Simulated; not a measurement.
# F_i (void) (0) in a 72-atom cell of AlN (P6_3mc), part 2 of 2

How does the lattice of AlN (P6_3mc) respond to F_i (void) at charge 0, and which states lie at the filling edge? The model is a cell of 72 host atoms with 1 F put in.

Plane-wave PAW DFT, r2SCAN; relaxation and single points of a defect supercell.

So far: The structure; Relaxation, r2SCAN.

## (3) Single point

Level of this step: plane-wave PAW DFT, r2SCAN; single point of a neutral defect supercell on the structure relaxed with r2SCAN; PAW set soft_1.

Defect states can disperse in a cell of this size, so the energy is taken again at a 2×2×2 shifted mesh, on the relaxed structure. This run also reports how far each state near the gap is spread, and the spin density at the nuclei.

The sampling is now a 2×2×2 shifted mesh.

q0_M1.point/input.yaml

```yaml
crystal:
  checkpoint: "../q0_M1.relax.run"
  host: checkpoint
basis:
  ecutwfc: 500
  xc_grid: 2
hamiltonian:
  xc: r2scan
  pseudopotentials: { kind: paw, paw: { folder: soft_1 } }
kpoints:
  mp_grid: { grid: [2, 2, 2], shift: [0.5, 0.5, 0.5] }
magnetization:
  spin_polarized: true
  initial_magnetization: 1
  spin_locking: { lock_magnetization: hard }
scf:
  occupations: { method: fermi_dirac, width: 0.01 }
  max_iter: 60
output:
  forces: true
  eigenvalues: true
  charged_corrections:
    epsilon: [4.49, 4.49, 4.72]
    static_epsilon: [8.15, 8.15, 9.65]
    defect_position: [0.666667, 0.666667, 0.345]
  eigenstates: { localisation: true }
  populations: true
  efg: {}
  band_densities: [{ bands: [v1, v1] }, { bands: [c1, c1] }]
  write_density: true
  write_potential: true
  volumetric_format: npy
  elf: true
checkpoint:
  read: "../q0_M1.relax.run"
  write: "../q0_M1.point.run"
  compress: false
  write_wavefunctions: false
  write_every: 100000
```

The run is started by

```
$ dft run input.yaml --threads 4 --pin off --max-ram 7536MiB --backend cpu --events-out ev --progress --plain --runs-dir out
```

Numbers of over 12 decimals in the logs are rounded to 6 here.

Log:

```text
[...]
crystal.checkpoint: the structure is that of <dir>, a `relax` run, at its step 11: its result, under r2scan at a charge of 0 e; 73 atoms read, 0 with a starting moment; crystal.structure_sha256 for this input is
[...]
Crystal: 73 atoms, lattice volume = 748.907 Å³
Basis set: ecut = 500 eV, 18913 PW (Γ), exchange–correlation on 144×144×150 points (8 copies of the dense FFT grid, shifted against one another)
Bands: 221, of which v1, the nominal top of the filled ones, is band 148 counted from 1 (147 counted from 0)
Symmetry: 1 space group operations
[...]
k-points: 4 of 8 (time reversal used)
[...]
Stability of the state it starts from, as read at its close in the collinear treatment: not read, because the mixer in use, unlike msr1, does not test its closes by its own steps (another_mixer); its run was given moments
Starting moments: Σ|m| = 1 μB on 73 of 73 sites; this step starts from the density that it was given
[...]
SCF iter  14: F=-34230.812953 eV  HF=-34230.812953 eV  |F-HF|=3.71e-10  |Δ(HF+E_count)|=   1.73e-9  Δρ=4.03e-7 (↑3.63e-7 ↓4.03e-7)  dr2=2.75e-9  dr2_τ=4.48e-11  dr2_m=1.17e-10  M=1.000 μB ∫|m|=1.132 μB  ethr=2.91e-12  ⟨swp⟩=5.0  Hψ=6488  notcnv=0
SCF 1 converged in 14 iterations: F = -34230.812953 eV  dr2 = 2.75e-9
[...]
this state was not tested for a lower state beside it, because the mixer in use, unlike msr1, does not test its closes by its own steps (another_mixer; see scf.mixing.algorithm and scf.lower_state_search)
SCF converged after 14 iterations
Magnetization: 1.0000 μB (148.0000 up, 147.0000 down)
Absolute magnetization: 1.1344 μB (∫|ρ↑−ρ↓|, with the PAW one-centre terms)
[...]
Per-site moments (μB) at R_I (Å): [(-2.72806721831484e-6, 0.778084), (2.9811158410810822e-5, 0.775786), (0.00651106, 0.773925), [... 70 left out ...]
Free energy (F): -34230.812953 eV
[...]
Internal energy: -34230.808764 eV  (E = F + TS)
E sigma→0 (E₀):  -34230.810858 eV
Entropy (-TS):   -0.004188 eV (-0.057 meV/atom)
Fermi energy:    6.965519 (↑ 9.714449, ↓ 6.965519) eV
[...]
--- Forces (eV/Å), atoms counted from 1 ---
  atom   1  Al     0.03747628    -0.03612335    -0.01253971
  atom   2  Al    -0.03058475     0.01711556    -0.02622398
  [... 30 atoms left out ...]
  atom  33  Al    -0.00827116     0.05539694     0.04249340
  atom  34  Al     0.00251633     0.03693382    -0.03323198
  atom  35  N      0.04753629    -0.07715500     0.00771648
  [... 5 atoms left out ...]
  atom  41  Al     0.07503253    -0.04264009     0.05701533
  [... 1 atom left out ...]
  atom  43  N     -0.01783333     0.00471820     0.02873953
  [... 14 atoms left out ...]
  atom  58  Al    -0.04982380     0.05495872    -0.03399210
  [... 6 atoms left out ...]
  atom  65  Al     0.00588740    -0.01019319     0.08970602
  atom  66  Al    -0.00918405    -0.03154490    -0.03135446
  atom  67  N      0.07805226     0.00877656    -0.01258592
  [... 5 atoms left out ...]
  atom  73  F      0.00107603     0.01032019    -0.03252695
  max |Σ_I F_I| component: 6.05e-2 eV/Å
--- PAW observables at the nuclei: V_zz in 10²¹ V/m², potentials from the cell's mean, atoms counted from 1 ---
  [... 64 lines on atoms farther from the defect left out ...]
  atom  33  Al V_zz =    +1.392490   η = 0.2724   by run symmetry: allowed
            electrostatic potential = -1230.362348 V   contact ρ = 10107.319726 e/Å³   contact ρ_s (e/Å³): all electrons -0.087657, valence -0.090862
  atom  34  Al V_zz =    +0.725360   η = 0.3447   by run symmetry: allowed
[...]
atom  35  N  V_zz =    -1.449419   η = 0.9470   by run symmetry: allowed
[...]
atom  41  Al V_zz =    +1.238333   η = 0.6748   by run symmetry: allowed
[...]
atom  43  N  V_zz =    -1.707559   η = 0.6143   by run symmetry: allowed
[...]
atom  58  Al V_zz =    +0.726157   η = 0.1629   by run symmetry: allowed
[...]
atom  65  Al V_zz =    +1.267414   η = 0.3629   by run symmetry: allowed
[...]
atom  66  Al V_zz =    +0.741117   η = 0.4826   by run symmetry: allowed
[...]
atom  67  N  V_zz =    -1.630829   η = 0.6431   by run symmetry: allowed
[...]
atom  73  F  V_zz =    -1.826557   η = 0.2415   by run symmetry: allowed
[...]
--- Band table (eV; the first three rows and the last of 8) ---
[...]
[... further k-points left out ...]
--- Löwdin populations: 73 sites ---
  site symbol       q [e]    m [muB]
     0     Al      1.8597    -0.0016
     1     Al      1.8613    -0.0010
  [... 30 atoms left out ...]
    32     Al      1.8324    -0.0051
    33     Al      1.8635    -0.0061
    34      N      6.0226     0.1024
  [... 5 atoms left out ...]
    40     Al      1.8321    -0.0052
  [... 1 atom left out ...]
    42      N      6.0335     0.0744
  [... 14 atoms left out ...]
    57     Al      1.8640    -0.0061
  [... 6 atoms left out ...]
    64     Al      1.8320    -0.0056
    65     Al      1.8634    -0.0053
    66      N      6.0325     0.0758
  [... 5 atoms left out ...]
    72      F      7.4392     0.0611
  spilling = 0.008337 (of n_electrons = 295.000000)
--- Band densities, each state counted as filled ---
  window                                       electrons  max residual (eV)  cut levels
  bands: [v1, v1]                    1.000000 + 1.000000             1.8e-6           0
  bands: [c1, c1]                    1.000000 + 1.000000             1.2e-4           0
```

Wall time 3.7 min (4 threads of Arm Neoverse V2, shared host); peak memory 4.6 GiB; 14 min of CPU time.

Under r2SCAN at a 2×2×2 shifted mesh the largest force component on this structure is 0.09 eV/Å.

States next to the filling edge at the first k-point, on the run's own zero (eigenstates.tsv). The participation number counts the atoms that a state is spread over, of 73; bands count from 0.

| spin | band | energy (eV) | occupation | participation | largest share on | share |
| --- | --- | --- | --- | --- | --- | --- |
| down | 141 | 6.521 | 1.00 | 29.0 | N44 | 0.08 |
| down | 142 | 6.589 | 1.00 | 34.6 | N68 | 0.08 |
| down | 143 | 6.638 | 1.00 | 39.5 | N43 | 0.05 |
| down | 144 | 6.708 | 1.00 | 39.3 | N36 | 0.06 |
| down | 145 | 6.788 | 1.00 | 33.7 | N36 | 0.08 |
| down | 146 | 6.843 | 1.00 | 16.6 | N60 | 0.17 |
| down | 147 | 7.024 | 0.00 | 20.8 | N68 | 0.11 |
| down | 148 | 12.986 | 0.00 | 69.2 | Al57 | 0.02 |
| down | 149 | 13.033 | 0.00 | 67.3 | Al69 | 0.02 |
| down | 150 | 13.146 | 0.00 | 70.0 | N32 | 0.02 |
| down | 151 | 13.261 | 0.00 | 63.5 | Al53 | 0.03 |
| up | 142 | 6.501 | 1.00 | 36.9 | N60 | 0.06 |
| up | 143 | 6.580 | 1.00 | 37.7 | N36 | 0.07 |
| up | 144 | 6.643 | 1.00 | 40.2 | N12 | 0.05 |
| up | 145 | 6.703 | 1.00 | 29.9 | N36 | 0.08 |
| up | 146 | 6.715 | 1.00 | 32.2 | N60 | 0.09 |
| up | 147 | 6.832 | 1.00 | 32.4 | N60 | 0.07 |
| up | 148 | 12.980 | 0.00 | 69.1 | Al57 | 0.02 |
| up | 149 | 13.027 | 0.00 | 67.3 | Al69 | 0.02 |
| up | 150 | 13.128 | 0.00 | 70.1 | N32 | 0.02 |
| up | 151 | 13.250 | 0.00 | 63.5 | Al53 | 0.03 |
| up | 152 | 13.283 | 0.00 | 64.8 | Al26 | 0.03 |

Löwdin populations of the atoms near the centre, and their excess over far atoms of the same element, which can also hold differences between inequivalent host sites (the log counts sites from 0):

| atom | distance from the centre (Å) | electrons | excess |
| --- | --- | --- | --- |
| F73 | 0.35 | 7.439 | - |
| Al33 | 2.00 | 1.832 | -0.029 |
| Al65 | 2.00 | 1.832 | -0.029 |
| Al41 | 2.01 | 1.832 | -0.029 |
| N35 | 2.11 | 6.023 | -0.043 |
| N67 | 2.12 | 6.033 | -0.033 |
| N43 | 2.13 | 6.034 | -0.032 |
| Al58 | 2.38 | 1.864 | 0.003 |

The largest moments in the atoms' spheres: N68 0.10, N35 0.07, F73 0.06, N36 0.06, N60 0.06, N67 0.05 μB.

Contact couplings A = (2/3) μ0 ge μB gN μN ρs / (2S h), for each element's most abundant magnetic isotope:

| atom | isotope | distance from the centre (Å) | contact spin density (e/Å³) | A (MHz) |
| --- | --- | --- | --- | --- |
| F73 | 19F | 0.35 | 0.0368 | 23.0 |
| Al41 | 27Al | 2.01 | -0.0879 | -15.2 |
| Al33 | 27Al | 2.00 | -0.0877 | -15.1 |
| Al65 | 27Al | 2.00 | -0.0831 | -14.4 |
| Al49 | 27Al | 3.74 | -0.0531 | -9.2 |
| Al70 | 27Al | 3.93 | -0.0528 | -9.1 |
| Al34 | 27Al | 2.38 | -0.0428 | -7.4 |
| Al58 | 27Al | 2.38 | -0.0422 | -7.3 |
| Al9 | 27Al | 3.73 | -0.0406 | -7.0 |
| Al57 | 27Al | 3.73 | -0.0386 | -6.7 |

Spin density in the ac plane at fractional y = 0.667, through the centre, with atoms of F within 0.45 Å of it.

Values in units of 1e-2 e/Å³, 13 rows by 16 columns, each cell a mean:
```
 0.0  0.0  0.0  0.0  0.0  0.0  0.0  0.0  0.0  0.0  0.0  0.0  0.0  0.0  0.0  0.0
 0.0  0.0  0.0  0.0  0.0  0.0  0.0  0.0  0.0  0.0  0.0  0.0  0.0  0.0  0.0  0.0
 0.0  0.0  0.0  0.0  0.0  0.0  0.0  0.0  0.0  0.0  0.0  0.0  0.0  0.0  0.0  0.0
 0.0  0.0  0.0  0.0  0.0  0.0  0.0  0.0  0.0  0.0  0.0  0.0  0.0  0.0  0.0  0.0
 0.0  0.0  0.0  0.0  0.0  0.0  0.0  0.0  0.0  0.0  0.0  0.0  0.0  0.0  0.0  0.0
 0.0  0.0  0.0  0.0  0.0  0.0  0.0  0.0  0.0  0.0  0.0  0.0  0.0 -0.1  0.0  0.0
 0.0  0.0  0.0  0.0  0.0  0.0  0.0  0.0  0.0 -0.1  0.0  0.0  0.0  0.0  0.0  0.0
 0.0  0.0  0.0  0.0  0.0  0.0  0.0  0.0  0.1  0.0  0.4  0.2  0.0  0.2  0.0  0.0
 0.0  0.0  0.0  0.0  0.0  0.0  0.0  0.0  0.0  0.2  9.8  4.6 -0.1  0.0 -0.1  0.0
 0.0  0.0  0.0  0.0  0.0  0.0  0.0  0.1  0.2  0.1  6.7  3.5  0.0  0.2  0.0  0.0
 0.0  0.0  0.0  0.0  0.0  0.0  0.0  0.1  0.4  0.1  0.0  0.0  0.1  0.2  0.0  0.0
 0.0  0.0  0.0  0.0  0.0  0.0  0.0  0.0  0.0  0.0  0.0  0.0  0.0  0.0  0.0  0.0
 0.0  0.0  0.0  0.0  0.0  0.0  0.0  0.0  0.0  0.0  0.0  0.0  0.0  0.0  0.0  0.0
```
Columns run along a (9.3 Å), rows up along c (10.0 Å). Atoms in or near the plane, at fractional coordinates: F at (0.67, 0.31).

Electrostatic potential energy in the ac plane at fractional y = 0.667, through the centre, with atoms of F within 0.45 Å of it. With pseudopotentials it is smooth inside the atoms' cores, unlike the true potential.

Ten even steps from '_' (-2 eV) to '@' (12 eV), each cell a mean:
```
@@%%**--__::**%%@@@@##++..__--##%%@@%%##==....==##%%
@@@@%%**++**%%@@@@@@@@##++==**%%@@@@@@%%##++++##%%@@
@@@@@@%%%%%%@@@@@@@@@@%%%%##%%@@@@@@@@@@%%##%%%%@@@@
@@@@%%######%%@@@@@@@@%%####%%%%@@@@@@@@%%####%%%%@@
%%%%##++--==**%%%%%%%%**====++##%%%%%%##**====**##%%
%%##**::__..++##%%%%##++..__--**%%%%%%##==__..==**%%
@@%%**--..::**%%@@@@%%++::..--##%%@@%%##++....==##%%
@@@@%%**++**%%@@@@@@@@##++++**%%@@@@@@%%##++++##%%@@
@@@@@@%%%%%%@@@@@@@@@@@@%%##%%@@@@@@@@@@%%%%%%%%@@@@
@@@@%%######%%@@@@@@@@%%######%%@@@@@@%%%%####%%%%@@
%%%%**==--==**%%%%%%##**==--++##%%%%%%##++--==**##%%
%%##++::__..++##%%%%##==..__::**%%%%%%**--____==##%%
@@%%**--__::**%%@@@@%%++::..==##%%@@%%##==....++##@@
@@@@%%**==++%%@@@@@@@@##**++##%%@@@@@@%%##++**##@@@@
@@@@@@%%##%%@@@@@@@@@@@@%%%%%%%%##==**%%%%%%%%@@@@@@
@@@@%%######%%@@@@@@@@%%######++______==######%%@@@@
%%%%##++--==**%%%%%%%%**==--==--______..++----++##%%
%%%%**::__..++##%%%%##++..__..==..__..==--____--##%%
@@%%**--..::**%%@@@@%%**::..--**##**##**==....++##@@
@@@@%%**++**%%@@@@@@@@%%**++**%%@@@@@@%%##++++##@@@@
@@@@@@%%%%%%@@@@@@@@@@@@%%%%%%@@@@@@@@@@%%%%%%@@@@@@
@@@@%%######%%@@@@@@@@%%%%%%%%%%@@@@@@@@%%##%%%%@@@@
%%%%##++--==**%%%%%%%%**++==**##%%%%%%##**====**##%%
%%##++::__..++##%%%%##==..__--**%%%%%%##==__..==##%%
```
Columns run along a (9.3 Å; values clipped at the 3rd and 97th percentile), rows up along c (10.0 Å). Atoms in or near the plane, at fractional coordinates: F at (0.67, 0.31).

ELF in the ac plane at fractional y = 0.667, through the centre, with atoms of F within 0.45 Å of it. It is the smooth field of the valence electrons, not physical close to the nuclei.

Ten even steps from '0' (0.02) to '9' (0.86), each cell a mean:
```
01699962002799851014899740
01589852002699841003799730
00367631001477630002577520
00123310000133210000233200
00122210000122210001122100
01467741002577631003677520
02589962003799851014899840
01589962002699841003799730
00367641001467620002577520
00123310000123210000233200
00122210000122210001222210
01467741002578631003687630
01599962003799841003899841
01589852002699620001599730
00367631001466215752156520
00123310000122158886112200
00122210000121178688212210
01467741002565148885146520
01589962003799513431489840
01589862002699720001699730
00367641001577620002577520
00123310000233210000233210
00122210000112110000122100
01477742001467631002577520
```
Columns run along a (9.3 Å), rows up along c (10.0 Å). Atoms in or near the plane, at fractional coordinates: F at (0.67, 0.31).

From the caveats of place-levels on the r2SCAN run of this state at a 2×2×2 shifted mesh, each cut to its opening words:

- charge 0 (1 μB): its displacements don't fall off away from the defect: farther atoms stand 0.018 Å off the host's places
- charge 0 (1 μB): flagged: stability check not made

## (4) Outcome

```json
{
  "charge": "0",
  "total moment": "1.00 μB, locked in the input",
  "energy gained in the first finished relaxation of this state as set up": "3.24 eV, from the start as set up",
  "largest displacement from the places given at the start": "0.34 Å",
  "neighbours of F73": "Al 1.86, Al 1.86, Al 1.86, N 2.28, N 2.29, N 2.29, N 2.31, N 2.31, N 2.31 Å",
  "states at the filling edge": "filled in part",
  "largest moment in an atom's sphere": "0.10 μB on N68"
}
```

**Reading.** At charge 0 the cell relaxes by 3.24 eV from its start (a figure that depends in part on that start) in its first finished relaxation; after the last one (r2SCAN) atoms stand up to 0.34 Å from the places given at the start. place-levels (r2SCAN) holds charge 0 at 1 μB, and puts (0/−1) at 0.19 eV above the valence top, with a gap of 4.88 eV. The energy fell by 3.237 eV from the randomly displaced start; against the sites as typed, F73 ends farthest off, by 0.34 Å, once the mean shift is taken out. Under r2SCAN at a 2×2×2 shifted mesh, some levels at the filling edge are filled in part, under a smearing of 0.01 eV. What this leaves open: r2SCAN makes the gap too small and tends to spread out bound carriers.

[Logs are printed without paths, hosts, clocks, repeated set-up lines and the standing remarks that a program may print on its own settings, such as how far it seeks lower states.]

[Hosts, paths, dates, database ids (printed as entryN), source tags and the programs' standing remarks are cut or masked in the printed files.]

[A defect's name tells the site on which it was built; relaxed atoms can leave that site.]

[For some hosts the program warned that the k-mesh of the response run may be too coarse for force constants and the static dielectric constant; such warnings are not shown here.]
